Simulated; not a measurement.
# AlP (F-43m): modes against uniaxial strain along [110], part 2 of 3

Wanted: the shifts of the zone-centre modes of AlP (F-43m) with strain.

DFT LDA, scalar-relativistic, plane waves, PAW; PAW set soft_1.

So far. Step 3 (Tight relaxation): The forces vanish by symmetry and the pressure is -0.004 GPa, within the tolerances set. The cell now holds 20.06 Å³/atom.

The database entry behind the starting cell differs from later determinations by our own check (0.1 to 0.3 % short, probably kX units), so it need not match the best structure at ambient conditions.

**4. Modes at rest**

The modes at rest are the reference of the series, and the response to a field gives the dielectric tensor and the Born charges.

input.yaml

```yaml
crystal:
  lattice:
    - [0.0, 2.7169490149, 2.7169490149]
    - [2.7169490149, 0.0, 2.7169490149]
    - [2.7169490149, 2.7169490149, 0.0]
  atoms:
    - { symbol: Al, position: [0.0, 0.0, 0.0] }
    - { symbol: P, position: [0.75, 0.75, 0.75] }
kpoints:
  mp_grid: { grid: [12, 12, 12] }
hamiltonian:
  xc: lda
  pseudopotentials: { kind: paw, paw: { folder: soft_1 }, xc_functional: pbe }
scf:
  occupations: { method: fixed }
output:
  eigenvalues: true
phonons:
  method: dfpt
  dielectric: true
  rigid_motions: translations
```

On the command line:

```console
> dft run input.yaml --threads 4 --pin off --max-ram 10240MiB --backend cpu --events-out ev --progress --plain --runs-dir out
```

Numbers of over 12 decimals in the logs are rounded to 6 here.

Output:

```text
[...]
Crystal: 2 atoms, lattice volume = 40.112 Å³
Basis set: ecut = 420 eV, 749 PW (Γ), exchange–correlation on 54×54×54 points (8 copies of the dense FFT grid, shifted against one another)
Bands: 8, of which v1, the nominal top of the filled ones, is band 4 counted from 1 (3 counted from 0)
Symmetry: 24 space group operations
k-points: 280 of 1728 (irreducible under 4 space group operations, time reversal used)
[...]
SCF iter   1: F=—  HF=-1240.425855 eV  |F-HF|=—  |Δ(HF+E_count)|=         —  Δρ=4.52e-2  dr2=1.07e0  ethr=3.10e-3  ⟨swp⟩=5.4  Hψ=16645  notcnv=0  defer=525
[...]
SCF iter   8: F=-1240.041252 eV  HF=-1240.041252 eV  |F-HF|=2.05e-12  |Δ(HF+E_count)|=  2.15e-10  Δρ=9.62e-8  dr2=4.21e-12  ethr=1.25e-12  ⟨swp⟩=10.4  Hψ=18850  notcnv=0
SCF 1 converged in 8 iterations: F = -1240.041252 eV  dr2 = 4.21e-12
[...]
NSCF: frozen V_eff on 1 k-points
DFPT response loops at Γ: preconditioner auto → none (the input reference at scf.mixing.eps_inf says where Resta's filter doesn't serve); β = 0.50; Broyden in place of MSR1
── the response to a field inside a basis, on 12×12×12 k-points: an SCF that follows is theirs, and a resumed run solves both again ──
Bands: 5, of which v1, the nominal top of the filled ones, is band 4 counted from 1 (3 counted from 0)
k-points: 182 of 1728 (irreducible under 6 space group operations, time reversal used)
[...]
Eigensolver: Dense (182 Hₖ)
SCF iter   1: F=—  HF=-1240.040891 eV  |F-HF|=—  |Δ(HF+E_count)|=         —  Δρ=4.47e-5  dr2=1.19e-7  ethr=1.00e-1
[...]
SCF iter   2: F=-1240.040891 eV  HF=-1240.040891 eV  |F-HF|=4.08e-8  |Δ(HF+E_count)|=   1.20e-7  Δρ=2.26e-5  dr2=3.02e-8  ethr=1.49e-9
SCF 1 converged in 2 iterations: F = -1240.040891 eV  dr2 = 3.02e-8
[...]
SCF converged after 8 iterations
Free energy (F): -1240.041252 eV
[...]
Internal energy: -1240.041252 eV  (E = F + TS)
E sigma→0 (E₀):  -1240.041252 eV
Fermi energy:    4.991892 eV
[...]
--- Band table (eV; the first three rows and the last of 280) ---
[...]
--- Phonons (Γ-DFPT): 2 representative perturbations + reference, on 280 of 1728 k-points (Σ response iterations 6) ---
  k mesh reduced under 4 symmetry operations, with k and −k counted as one. Each operation leaves every solved perturbation unchanged. A smaller set is not considered because the run solves the response to a homogeneous field
  ASR residual: 2.632e-5 → 0.000e0 eV/Å²; symmetrization residual: 4.434e-7 eV/Å²
  ASR residual per site (eV/Å²): 2.23e-5 2.63e-5
  Γ frequencies (cm⁻¹): 0.00 0.00 0.00 440.13 440.13 440.13
  ε∞ (high-frequency dielectric tensor):
        8.331647     0.000000    -0.000000
        0.000000     8.331647     0.000000
       -0.000000     0.000000     8.331647
  ε⁰ (static dielectric tensor: ions relaxed, cell fixed):
       10.491210     0.000000    -0.000000
        0.000000    10.491210     0.000000
       -0.000000     0.000000    10.491210
  ε⁰ − ε∞ (ionic part):
        2.159563     0.000000    -0.000000
        0.000000     2.159563     0.000000
       -0.000000     0.000000     2.159563
  softest optical mode at Γ: 440.13 cm⁻¹; the repairs (sum rule, projections) moved no ω² at Γ by more than (0.51 cm⁻¹)²
  Born effective charges Z* (e; rows j = field, columns β = displacement):
    site 0:
         2.21753    0.00000   -0.00000
        -0.00000    2.21753    0.00000
        -0.00000    0.00000    2.21753
    site 1:
        -2.21753   -0.00000    0.00000
         0.00000   -2.21753   -0.00000
         0.00000   -0.00000   -2.21753
  Z* charge neutrality: 3.842e-4 e pre-enforcement
  solved inside a basis spanned on kpoints, on 12×12×12 k-points, its susceptibility summed on 16×16×16: ε∞ is read to err by 2.3e-2, Z* by 7.4e-3 e (field_mesh: kpoints solves on kpoints); Z* is corrected for what the basis lacks
  optical modes at Γ without the LO–TO term, one row a degenerate level:
      ω (cm⁻¹)  modes    IR ((D/Å)²/amu)
        440.13      3            23.6024
  optical modes at Γ + LO–TO along q̂ = [1.0000, 0.0000, 0.0000]:
      ω (cm⁻¹)  modes    IR ((D/Å)²/amu)
        440.13      2            15.7349
        493.88      1             7.8675
  optical modes at Γ + LO–TO along q̂ = [0.0000, 1.0000, 0.0000]:
      ω (cm⁻¹)  modes    IR ((D/Å)²/amu)
        440.13      2            15.7349
        493.88      1             7.8675
  optical modes at Γ + LO–TO along q̂ = [0.0000, 0.0000, 1.0000]:
      ω (cm⁻¹)  modes    IR ((D/Å)²/amu)
        440.13      2            15.7349
        493.88      1             7.8675
```

It took 16 s on 4 threads of Arm Neoverse V2, shared host; peak memory 0.54 GiB.

Reading the cycles: dr2 is the Hartree energy of the density residual (eV), the measure of convergence; HF is the Harris–Foulkes estimate of the energy, which meets the free energy F at convergence.

This step gave:

* sum-rule residual before enforcement: 2.63e-5 eV/Å²
* miss of the charge sum rule: 3.84e-4 e
* estimated error of the dielectric tensor: 0.02329
* estimated error of the Born charges: 0.007389 e
* point group: -43m
* highest optical mode at the zone centre (no LO-TO term): 440.1 cm⁻¹
* lowest optical zone-centre mode: 440.1 cm⁻¹
* mean high-frequency dielectric constant: 8.332
* largest Born charge (third of the trace): 2.217 e
* mean static dielectric constant: 10.49
* top of the zone-centre spectrum with the field: 493.9 cm⁻¹

Without the LO-TO term. Patterns of degenerate modes are one choice out of their space. Modes at Γ, with each element's share of the kinetic energy:

| mode | frequency (cm⁻¹) | symmetry | Al % | P % |
| --- | --- | --- | --- | --- |
| 1 | 0.0 | acoustic | 47 | 53 |
| 2 | 0.0 | acoustic | 47 | 53 |
| 3 | 0.0 | acoustic | 47 | 53 |
| 4 | 440.1 | T2 | 53 | 47 |
| 5 | 440.1 | T2 | 53 | 47 |
| 6 | 440.1 | T2 | 53 | 47 |

Displacements in mode 6 (440.1 cm⁻¹), the largest set to 1:
```
Al1  0.00  1.00 -0.23
P2   0.00 -0.87  0.20
```

Optical modes at the zone centre, without and with the macroscopic field of the longitudinal modes; each column is sorted by frequency, so a row need not hold one and the same mode. Modes with and without the field, by row:

| rank among optical modes | no field (cm⁻¹) | q along (1, 0, 0) (cm⁻¹) |
| --- | --- | --- |
| 1 | 440.1 | 440.1 |
| 2 | 440.1 | 440.1 |
| 3 | 440.1 | 493.9 |

Born charge (rows field, columns displacement) (e), principal values of the symmetric part by kind of site:

| atom | atoms with these values | low | middle | high | mean |
| --- | --- | --- | --- | --- | --- |
| Al1 | 1 | 2.22 | 2.22 | 2.22 | 2.22 |
| P2 | 1 | -2.22 | -2.22 | -2.22 | -2.22 |

In full for P2:

```
-2.22  0.00  0.00
 0.00 -2.22  0.00
 0.00  0.00 -2.22
```

High-frequency dielectric tensor:

```
8.33 0.00 0.00
0.00 8.33 0.00
0.00 0.00 8.33
```

Static dielectric tensor (ions relaxed, fixed cell):

```
10.49  0.00  0.00
 0.00 10.49  0.00
 0.00  0.00 10.49
```

Transverse modes. Lines of the infrared spectrum (strongest = 100):

| position (cm⁻¹) | label | relative intensity |
| --- | --- | --- |
| 440 | T2 | 100 |

Before it was imposed, the acoustic sum rule was missed by 2.6e-5 eV/Å² and the charge sum rule by 3.8e-4 e. Small misses are needed for a sound result but don't prove that mesh and cutoff are converged. The lowest optical mode is real, 440 cm⁻¹.

**5. Relaxation of a member: uniaxial strain of +4 % along [110]**

The cell takes a uniaxial strain of +4 % along [110]. The strained length and the angles are held, while the rest of the cell and the atoms relax.

input.yaml

```yaml
crystal:
  lattice:
    - [0.0551650728, 2.7704619027, 2.6739804774]
    - [2.7704619027, 0.0551650728, 2.6739804774]
    - [2.8256269753, 2.8256269753, -2.0e-10]
  atoms:
    - { symbol: Al, position: [-0.0023392573, -0.0023392573, 0.0023392573] }
    - { symbol: P, position: [0.7523392573, 0.7523392573, 0.7476607427] }
  conventional_axes: [[0, 0, 1], [1, -1, 0], [1, 1, -1]]
kpoints:
  mp_grid: { grid: [12, 12, 12] }
hamiltonian:
  xc: lda
  pseudopotentials: { kind: paw, paw: { folder: soft_1 }, xc_functional: pbe }
scf:
  occupations: { method: gaussian, width: 0.02 }
output:
  forces: true
  stress: true
  eigenvalues: true
relax:
  adjacent_minimum: "off"
  f_tol: 0.001
  max_steps: 60
  cell: { stress_tol: 0.01, fix: [a, angles] }
```

Output:

```text
[...]
Crystal: 2 atoms, lattice volume = 41.032 Å³
Basis set: ecut = 420 eV, 805 PW (Γ)
Bands: 8, of which v1, the nominal top of the filled ones, is band 4 counted from 1 (3 counted from 0)
Symmetry: 4 space group operations
[...]
k-points: 280 of 1728 (time reversal used)
[...]
--- Band table (eV; the first three rows and the last of 280) ---
[...]
--- Relaxed structure (3 steps of the walk, 3 accepted, 1 SCFs on fresh bases) ---
[...]
cell:  # Å, volume = 40.7966 Å³
    - [0.055295, 2.770332, 2.658910]
    - [2.770332, 0.055295, 2.658910]
    - [2.8256269753, 2.8256269753, -2.056712299728562e-10]
  atoms:
    - { symbol: Al, position: [-0.00310651, -0.00310651, 0.00310651] }
    - { symbol: P, position: [0.753107, 0.753107, 0.746893] }
[key lines of the parts left out:]
SCF converged after 5 iterations
Free energy (F): -1240.017589 eV
Fermi energy:    5.502615 eV
P = ⅓ Tr σ = -1.5546 GPa (-15.546 kbar)
```

Wall time 9.9 s (4 threads); peak memory 0.45 GiB.

Step by step:

| step | energy less that of the first step (eV) | largest force component (eV/Å) | pressure (GPa) | volume (Å³) |
| --- | --- | --- | --- | --- |
| 1 | 0.0000 | 0.0700 | -1.98 | 41.03 |
| 2 | -0.0007 | 0.0254 | -1.64 | 40.85 |
| 3 | -0.0008 | 0.0006 | -1.55 | 40.80 |
| 4* | -0.0007 | 0.0006 | -1.55 | 40.80 |

Relaxation steps marked * repeat the geometry before them on a plane-wave basis chosen anew for their cell, so energy and pressure can jump there.

The run keeps the 4 symmetry operations that it works with, so distortions that break them were not tested.

| conventional cell, symmetrised | before | after | change |
| --- | --- | --- | --- |
| a (Å) | 3.840 | 3.840 | -0.0 % |
| b (Å) | 3.996 | 3.996 | -0.0 % |
| c (Å) | 5.348 | 5.318 | -0.6 % |
| volume (Å³/atom) | 20.52 | 20.40 | -0.6 % |

The relaxed structure:

```cif
data_structure
_symmetry_space_group_name_H-M 'P 1'
_symmetry_Int_Tables_number 1
_cell_length_a 3.8403
_cell_length_b 3.8403
_cell_length_c 3.9960
_cell_angle_alpha 58.649
_cell_angle_beta 58.649
_cell_angle_gamma 59.989
_cell_volume 40.80
loop_
_atom_site_label
_atom_site_type_symbol
_atom_site_fract_x
_atom_site_fract_y
_atom_site_fract_z
_atom_site_occupancy
Al1 Al 0.99689 0.99689 0.00311 1
P2 P 0.75311 0.75311 0.74689 1
```

Numbers from this step:

```
pressure          : -1.555 GPa
gap on the k-mesh : 1.116 eV
volume per atom   : 20.40 Å³
```

The largest force component left is 0.61 meV/Å.

**6. Modes of this member: uniaxial strain of +4 % along [110]**

The zone-centre modes follow for uniaxial strain of +4 % along [110].

input.yaml, the sections that differ from step 5:

```yaml
crystal:
  lattice:
    - [0.0552945854, 2.7703323901, 2.6589102771]
    - [2.7703323901, 0.0552945854, 2.6589102771]
    - [2.8256269753, 2.8256269753, -2.0e-10]
  atoms:
    - { symbol: Al, position: [-0.0031065135, -0.0031065135, 0.0031065135] }
    - { symbol: P, position: [0.7531065135, 0.7531065135, 0.7468934865] }
scf:
  occupations: { method: fixed }
output:
  eigenvalues: true
phonons:
  method: dfpt
# kpoints, hamiltonian: as in step 5
# relax: removed
```

Output:

```text
zone centre: on kpoints.mp_grid the ground state, and the responses unless they are solved on pairs of k-points, stand on 476 of the mesh's 1728 k-points, reduced under 2 symmetry operations, with k and −k counted as one. Each operation leaves every solved displacement unchanged or reverses it
[...]
Crystal: 2 atoms, lattice volume = 40.797 Å³
Basis set: ecut = 420 eV, 797 PW (Γ), exchange–correlation on 54×54×54 points (8 copies of the dense FFT grid, shifted against one another)
Bands: 8, of which v1, the nominal top of the filled ones, is band 4 counted from 1 (3 counted from 0)
Symmetry: 4 space group operations
k-points: 476 of 1728 (irreducible under 2 space group operations, time reversal used)
[...]
SCF iter   1: F=—  HF=-1240.393763 eV  |F-HF|=—  |Δ(HF+E_count)|=         —  Δρ=4.44e-2  dr2=1.06e0  ethr=3.10e-3  ⟨swp⟩=5.4  Hψ=28193  notcnv=0  defer=935
[...]
SCF iter   8: F=-1240.017589 eV  HF=-1240.017589 eV  |F-HF|=1.36e-12  |Δ(HF+E_count)|=  2.03e-10  Δρ=1.97e-7  dr2=1.07e-11  ethr=1.25e-12  ⟨swp⟩=9.7  Hψ=30245  notcnv=0
SCF 1 converged in 8 iterations: F = -1240.017589 eV  dr2 = 1.07e-11
[...]
SCF converged after 8 iterations
Free energy (F): -1240.017589 eV
[...]
Internal energy: -1240.017589 eV  (E = F + TS)
E sigma→0 (E₀):  -1240.017589 eV
Fermi energy:    4.944862 eV
[...]
--- Band table (eV; the first three rows and the last of 476) ---
[...]
ASR residual: 5.606e-5 → 0.000e0 eV/Å²; symmetrization residual: 4.541e-7 eV/Å²
  ASR residual per site (eV/Å²): 5.61e-5 4.99e-5
  Γ frequencies (cm⁻¹): 0.00 0.00 0.00 423.96 426.45 437.99
  non-analytic LO–TO correction: not included (Born effective charges unavailable; polar crystals: no LO–TO splitting at Γ)
```

Elapsed: 13 s, on 4 threads; peak memory 0.67 GiB; 50 s of CPU time.

This step gave:

```yaml
sum_rule_residual_before_enforcement: 5.61e-5 eV/Å²
point_group: mm2
highest_optical_mode_at_the_zone_centre_no_lo_to_term: 438.0 cm⁻¹
lowest_optical_zone_centre_mode: 424.0 cm⁻¹
```

Without the LO-TO term. Patterns of degenerate modes are one choice out of their space. The modes at Γ (shares of kinetic energy by element, %):

| mode | frequency (cm⁻¹) | symmetry | Al % | P % |
| --- | --- | --- | --- | --- |
| 1 | 0.0 | acoustic | 47 | 53 |
| 2 | 0.0 | acoustic | 47 | 53 |
| 3 | 0.0 | acoustic | 47 | 53 |
| 4 | 424.0 | B2 | 53 | 47 |
| 5 | 426.4 | A1 | 53 | 47 |
| 6 | 438.0 | B1 | 53 | 47 |

Without the LO-TO term the lowest optical mode is real, 424 cm⁻¹, and the highest lies at 438.0 cm⁻¹.

**7. A member of the series: uniaxial strain of -4 % along [110]**

The cell takes a uniaxial strain of -4 % along [110]. The strained length and the angles are held, while the rest of the cell and the atoms relax.

input.yaml

```yaml
crystal:
  lattice:
    - [-0.0556824028, 2.6639534572, 2.7564551752]
    - [2.6639534572, -0.0556824028, 2.7564551752]
    - [2.6082710544, 2.6082710544, 0.0]
  atoms:
    - { symbol: Al, position: [0.0024072109, 0.0024072109, -0.0024072109] }
    - { symbol: P, position: [0.7475927891, 0.7475927891, 0.7524072109] }
  conventional_axes: [[0, 0, 1], [1, -1, 0], [1, 1, -1]]
kpoints:
  mp_grid: { grid: [12, 12, 12] }
hamiltonian:
  xc: lda
  pseudopotentials: { kind: paw, paw: { folder: soft_1 }, xc_functional: pbe }
scf:
  occupations: { method: gaussian, width: 0.02 }
output:
  forces: true
  stress: true
  eigenvalues: true
relax:
  adjacent_minimum: "off"
  f_tol: 0.001
  max_steps: 60
  cell: { stress_tol: 0.01, fix: [a, angles] }
```

Output:

```text
[...]
Crystal: 2 atoms, lattice volume = 39.106 Å³
Basis set: ecut = 420 eV, 769 PW (Γ)
Bands: 8, of which v1, the nominal top of the filled ones, is band 4 counted from 1 (3 counted from 0)
Symmetry: 4 space group operations
[...]
k-points: 280 of 1728 (time reversal used)
[...]
--- Band table (eV; the first three rows and the last of 280) ---
[...]
--- Relaxed structure (3 steps of the walk, 3 accepted, 1 SCFs on fresh bases) ---
[...]
cell:  # Å, volume = 39.2990 Å³
    - [-0.056248, 2.664519, 2.768904]
    - [2.664519, -0.056248, 2.768904]
    - [2.608271, 2.608271, 0.0]
  atoms:
    - { symbol: Al, position: [0.00322748, 0.00322748, -0.00322748] }
    - { symbol: P, position: [0.746773, 0.746773, 0.753227] }
[key lines of the parts left out:]
SCF converged after 6 iterations
Free energy (F): -1240.014216 eV
Fermi energy:    5.994024 eV
P = ⅓ Tr σ = 1.8238 GPa (18.238 kbar)
```

Wall time 9.9 s (4 threads); peak memory 0.44 GiB; 38 s of CPU time.

(Continued in part 3 of 3.)

[Logs are printed without paths, hosts, clocks, repeated set-up lines and the standing remarks that a program may print on its own settings, such as how far it seeks lower states.]

[Hosts, paths, dates, database ids (printed as entryN), source tags and the programs' standing remarks are cut or masked in the printed files.]
